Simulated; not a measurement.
## Optical spectrum of SiC (Moissanite 3C), level by level

How far do the settings move the optical read-outs of SiC (Moissanite 3C)?

Method: DFT, PBE, plane-wave PAW, default files, scalar-relativistic, independent-particle optical response without local fields.

**What experiment says.**

For SiC, 3C (beta, cubic zinc blende) (literature average; scatter up to 0.2), “Infrared properties of SiC particles” (1999, arxiv:astro-ph/9903031) quotes earlier work: ε∞ (high-frequency dielectric constant) 6.49 [average of published experimental values; polytype label garbled in the row, 3C inferred …].

## (1) Set-up

The structure is cubic, space group F-43m (No. 216). The conventional cell has a = 4.358 Å, b = 4.358 Å, c = 4.358 Å, α = 90.00°, β = 90.00°, γ = 90.00°. Nearest to Si lie 4 C at 1.89 Å. Nearest to C lie 4 Si at 1.89 Å. Farther neighbours are not listed.

Coordinates:

```cif
data_structure
_symmetry_space_group_name_H-M 'P 1'
_symmetry_Int_Tables_number 1
_cell_length_a 3.0816
_cell_length_b 3.0816
_cell_length_c 3.0816
_cell_angle_alpha 60.000
_cell_angle_beta 60.000
_cell_angle_gamma 60.000
_cell_volume 20.69
loop_
_atom_site_label
_atom_site_type_symbol
_atom_site_fract_x
_atom_site_fract_y
_atom_site_fract_z
_atom_site_occupancy
Si1 Si 0.00000 0.00000 0.00000 1
C2 C 0.75000 0.75000 0.75000 1
```

## (2) Spectrum

The spectrum is a sum over vertical transitions between filled and empty bands at the fixed density, so many empty bands are needed.

File input.yaml:

```yaml
crystal:
  lattice:
    - [0.0, 2.179, 2.179]
    - [2.179, 0.0, 2.179]
    - [2.179, 2.179, 0.0]
  atoms:
    - { symbol: Si, position: [0.0, 0.0, 0.0] }
    - { symbol: C, position: [0.75, 0.75, 0.75] }
kpoints:
  mp_grid: { grid: [9, 9, 9] }
scf:
  occupations: { method: fixed }
hamiltonian:
  xc: pbe
  pseudopotentials: { kind: paw }
output:
  optics:
    e_range: [0, 20]
    de: 0.05
    sigma: 0.1
    nscf_kmesh: { grid: [12, 12, 12] }
    bands: { spectra_wanted_up_to: 20 }
```

On the command line:

```console
$ dft run input.yaml --threads 4 --pin off --max-ram 8192MiB --backend cpu --events-out ev --progress --plain --runs-dir out
```

Numbers of over 12 decimals in the logs are rounded to 6 here.

What it wrote:

```text
[...]
Crystal: 2 atoms, lattice volume = 20.692 Å³
Basis set: ecut = 420 eV, 411 PW (Γ)
Bands: 8, of which v1, the nominal top of the filled ones, is band 4 counted from 1 (3 counted from 0)
[...]
Space group: F-43m (ITA 216), of the structure as read, at distance tolerance 2.7e-5 Å
k-points: 35 of 729 (time reversal used)
[...]
preconditioner: auto → none  [insulator: Δε(μ)=1.481 eV  Ē_g=14.040 eV  n_scr=0 (ndim 8)  ℏωp=23.1 eV  f_vac=0.000  ε∞_Penn≈3.7]
[...]
SCF 1 converged in 7 iterations: F = -887.156686 eV  dr2 = 2.96e-13
[...]
SCF converged after 7 iterations
Free energy (F): -887.156686 eV
[...]
Fermi energy:    9.479876 eV
[...]
(head of the table of spectra)
# eps_inf(xx yy zz) = 7.194730 7.194730 7.194730
# eps_inf_bands = all
# eps_inf_summed_bands(xx yy zz) = 7.169348 7.169348 7.169348
# eps_inf_completed(xx yy zz) = 7.194730 7.194730 7.194730
# k_sum = mesh_cells
# eps2_relative_error = 0.0009
# eps_inf_relative_error = 0.0037
# f_sum_n_eff(xx yy zz) = 6.793544 6.793544 6.793544 of n_electrons = 8.000000
# f_sum_n_eff_momentum_only(xx yy zz) = 7.917988 7.917988 7.917988
# n_bands = 16
# n_bands_set_by = photon_energy
# valid_up_to_ev = 28.586815
# evaluated_top_ev = 49.500000
# all_electron_strengths = true
# band_completion = completed
# lanczos_steps = 7
# wanted_up_to_ev = 20.000000
# change_inside_cells = 0.0007 (estimated)
```

The job ended after 2.9 s (4 threads of Arm Neoverse V2, shared host; peak memory 0.46 GiB).

This step gave:

- electronic dielectric constant ε∞, mean over x, y and z (by symmetry where fewer were run): 7.195
- absorption onset, first axis (α over 10⁴ cm⁻¹, or the direct gap if that lies higher): 4.545 eV
- main peak of Im epsilon, first axis: 6.871 eV
- least direct gap on the mesh: 4.545 eV
- bands summed: 16
- spectra valid up to: 28.59 eV
- program's estimate of the k-sum error in Im epsilon: 0.09 %
- electrons in the f-sum: 6.794

The Im ε, any direction has structure finer than the step of the table below, so its rows give means over 0.5 eV, whole bins alone (the curve runs from 0 to 20 eV). Peaks (eV: height): 6.85: 27.4, 8.15: 16.9.

Im ε, any direction against photon energy; means over each step:

```
photon energy (eV)  Im ε, any direction
               4.0                    0
               4.5                0.565
               5.0                 3.15
               5.5                 6.17
               6.0                 10.6
               6.5                 19.2
               7.0                 23.1
               7.5                 9.60
               8.0                 12.7
               8.5                 14.3
               9.0                 9.90
               9.5                 7.68
              10.0                 5.88
              10.5                 4.47
              11.0                 3.58
              11.5                 2.84
              12.0                 2.79
              12.5                 2.28
              13.0                 1.92
              13.5                 1.57
              14.0                 1.43
              14.5                 1.31
              15.0                 1.17
              15.5                 1.01
              16.0                0.782
              16.5                0.613
              17.0                0.526
              17.5                0.479
              18.0                0.440
              18.5                0.411
              19.0                0.331
              19.5                0.266
```

## (3) Static response with local fields, r2SCAN

Perturbation theory gives the static response with local fields and the functional's kernel, and it needs no empty bands.

This step: DFT, r2SCAN, plane-wave PAW, default files, scalar-relativistic, static field response by perturbation theory with local fields.

input.yaml, the sections that differ from step 2:

```yaml
hamiltonian:
  xc: r2scan
  pseudopotentials: { kind: paw }
dielectric: {}
# crystal, kpoints, scf: as in step 2
# output: removed
```

What it wrote:

```text
[...]
Crystal: 2 atoms, lattice volume = 20.692 Å³
Basis set: ecut = 500 eV, 531 PW (Γ), exchange–correlation on 96×96×96 points (64 copies of the dense FFT grid, shifted against one another)
Bands: 8, of which v1, the nominal top of the filled ones, is band 4 counted from 1 (3 counted from 0)
[...]
k-points: 125 of 729 (irreducible under 4 space group operations, time reversal used)
[...]
SCF 1 converged in 8 iterations: F = -891.333666 eV  dr2 = 7.72e-11
[...]
DFPT response loops at Γ: preconditioner auto → none (the input reference at scf.mixing.eps_inf says where Resta's filter doesn't serve); β = 0.50; Broyden in place of MSR1
[...]
Bands: 5, of which v1, the nominal top of the filled ones, is band 4 counted from 1 (3 counted from 0)
k-points: 110 of 1000 (irreducible under 6 space group operations, time reversal used)
[...]
SCF 1 converged in 2 iterations: F = -891.332750 eV  dr2 = 6.43e-8
[...]
SCF converged after 8 iterations
Free energy (F): -891.333666 eV
[...]
Fermi energy:    9.361512 eV
[...]
ε∞ (high-frequency dielectric tensor):
[...]
solved inside a basis spanned on kpoints, on 10×10×10 k-points, its susceptibility summed on 14×14×14: ε∞ is read to err by 1.7e-2, Z* by 8.7e-3 e (field_mesh: kpoints solves on kpoints); Z* is corrected for what the basis lacks
```

It took 10 s on 4 threads; peak memory 0.54 GiB; 37 s of CPU time.

This step gave:

| Quantity | Value |
| --- | --- |
| electronic dielectric constant ε∞, mean over x, y and z (by symmetry where fewer were run) | 6.524 |

ε∞ with local fields:

```
6.52 0.00 0.00
0.00 6.52 0.00
0.00 0.00 6.52
```

Diagonal elements. Born, by row:

```csv
atom,Z*xx (e),Z*yy (e),Z*zz (e)
Si1,2.719,2.719,2.719
C2,-2.719,-2.719,-2.719
```

The ε∞ with local fields is isotropic, 6.52.

## (4) Norm-conserving files

Norm-conserving potentials need a higher cutoff and treat the core region otherwise than PAW, so they check the potentials.

This step: DFT, PBE, plane waves, norm-conserving files, scalar-relativistic, independent-particle optical response without local fields.

input.yaml, the sections that differ from step 3:

```yaml
hamiltonian:
  xc: pbe
  pseudopotentials: { kind: nc }
output:
  optics:
    e_range: [0, 20]
    de: 0.05
    sigma: 0.1
    nscf_kmesh: { grid: [12, 12, 12] }
    bands: { spectra_wanted_up_to: 20 }
# crystal, kpoints, scf: as in step 3
# dielectric: removed
```

What it wrote:

```text
[...]
Crystal: 2 atoms, lattice volume = 20.692 Å³
Basis set: ecut = 1115.666836 eV, 1807 PW (Γ)
Bands: 8, of which v1, the nominal top of the filled ones, is band 4 counted from 1 (3 counted from 0)
[...]
k-points: 35 of 729 (time reversal used)
[...]
SCF 1 converged in 7 iterations: F = -279.556278 eV  dr2 = 3.08e-9
[...]
SCF converged after 7 iterations
Free energy (F): -279.556278 eV
[...]
Fermi energy:    9.500728 eV
[...]
(head of the table of spectra)
# eps_inf(xx yy zz) = 7.190423 7.190423 7.190423
# eps_inf_bands = all
# eps_inf_summed_bands(xx yy zz) = 7.167541 7.167541 7.167541
# eps_inf_completed(xx yy zz) = 7.190423 7.190423 7.190423
# k_sum = mesh_cells
# eps2_relative_error = 0.0010
# eps_inf_relative_error = 0.0037
# f_sum_n_eff(xx yy zz) = 6.746164 6.746164 6.746164 of n_electrons = 8.000000
# f_sum_n_eff_momentum_only(xx yy zz) = 7.803769 7.803769 7.803769
# n_bands = 16
# n_bands_set_by = photon_energy
# valid_up_to_ev = 28.593088
# evaluated_top_ev = 49.550000
# band_completion = completed
# lanczos_steps = 12
# wanted_up_to_ev = 20.000000
# change_inside_cells = 0.0007 (estimated)
```

The job ended after 4.5 s (4 threads; peak memory 0.48 GiB; 17 s of CPU time).

Read-outs, printed or worked out from the files:

* electronic dielectric constant ε∞, mean over x, y and z (by symmetry where fewer were run): 7.190
* absorption onset, first axis (α over 10⁴ cm⁻¹, or the direct gap if that lies higher): 4.542 eV
* main peak of Im epsilon, first axis: 6.862 eV
* least direct gap on the mesh: 4.542 eV
* program's estimate of the k-sum error in Im epsilon: 0.1 %
* electrons in the f-sum: 6.746

The Im ε has structure finer than the step of the table below, so its rows give means over 0.5 eV, whole bins alone (the curve runs from 0 to 20 eV). Peaks (eV: height): base run 6.85: 27.4, 8.15: 16.9; norm-conserving files 6.85: 27.4, 8.15: 16.9.

The runs together. Im ε against photon energy; means over each step:

```
photon energy (eV)  base run  norm-conserving files
               4.0         0                      0
               4.5     0.565                  0.581
               5.0      3.15                   3.18
               5.5      6.17                   6.22
               6.0      10.6                   10.7
               6.5      19.2                   19.5
               7.0      23.1                   22.9
               7.5      9.60                   9.57
               8.0      12.7                   12.8
               8.5      14.3                   14.2
               9.0      9.90                   9.83
               9.5      7.68                   7.62
              10.0      5.88                   5.84
              10.5      4.47                   4.43
              11.0      3.58                   3.55
              11.5      2.84                   2.81
              12.0      2.79                   2.78
              12.5      2.28                   2.26
              13.0      1.92                   1.91
              13.5      1.57                   1.56
              14.0      1.43                   1.42
              14.5      1.31                   1.30
              15.0      1.17                   1.16
              15.5      1.01                   1.00
              16.0     0.782                  0.778
              16.5     0.613                  0.611
              17.0     0.526                  0.523
              17.5     0.479                  0.478
              18.0     0.440                  0.439
              18.5     0.411                  0.411
              19.0     0.331                  0.331
              19.5     0.266                  0.267
```

ε∞ stays at 7.19, the least direct gap hardly moves (4.545 to 4.542 eV), the onset hardly moves (4.545 to 4.542 eV) and the main peak hardly moves (6.871 to 6.862 eV), at 1.6 times the base run's time.

## (5) What came out

```yaml
electronic_dielectric_constant_eps_infinity_mean_over_x_y_and_z_by_symmetry_where_fewer_were_run_independent_particles: 7.19
absorption_onset_first_axis_alpha_over_1e4_cm_minus1_or_the_direct_gap_if_that_lies_higher: 4.55 eV
main_peak_of_im_epsilon_first_axis: 6.87 eV
electronic_dielectric_constant_eps_infinity_mean_over_x_y_and_z_by_symmetry_where_fewer_were_run_static_response_with_local_fields_r2scan: 6.52
```

In words: ε∞ changes by under 1 % in “norm-conserving files”. Lines 0.1 eV wide carry a tail of absorption under the direct gap, past the threshold already at 4.48 eV. In the base spectrum excitons and phonon-assisted transitions are missing, and so are local fields; PBE gaps are as a rule too small, which pulls the onset down and ε∞ up. In the base run ε includes the program's bounded estimate of what the bands above those summed add.

Calculation against experiment:

| quantity | measured | PBE, no local fields | r2SCAN, local fields |
| --- | --- | --- | --- |
| ε∞ (mean of the tensor) | 6.49 | 7.19 (+10.9 %) | 6.52 (+0.5 %) |

Measured values from arxiv:astro-ph/9903031 (1999).

Verdict: The ε∞ is off by +10.9 % at PBE, no local fields: fair agreement. Of the levels listed, nearest comes r2SCAN, local fields (+0.5 %). The grades are ours: good and fair within 7 and 18 % for the ε∞. No cell relaxation is part of this session.

[Logs are printed without paths, hosts, clocks, repeated set-up lines and the standing remarks that a program may print on its own settings, such as how far it seeks lower states.]

[Hosts, paths, dates, database ids (printed as entryN), source tags and the programs' standing remarks are cut or masked in the printed files.]
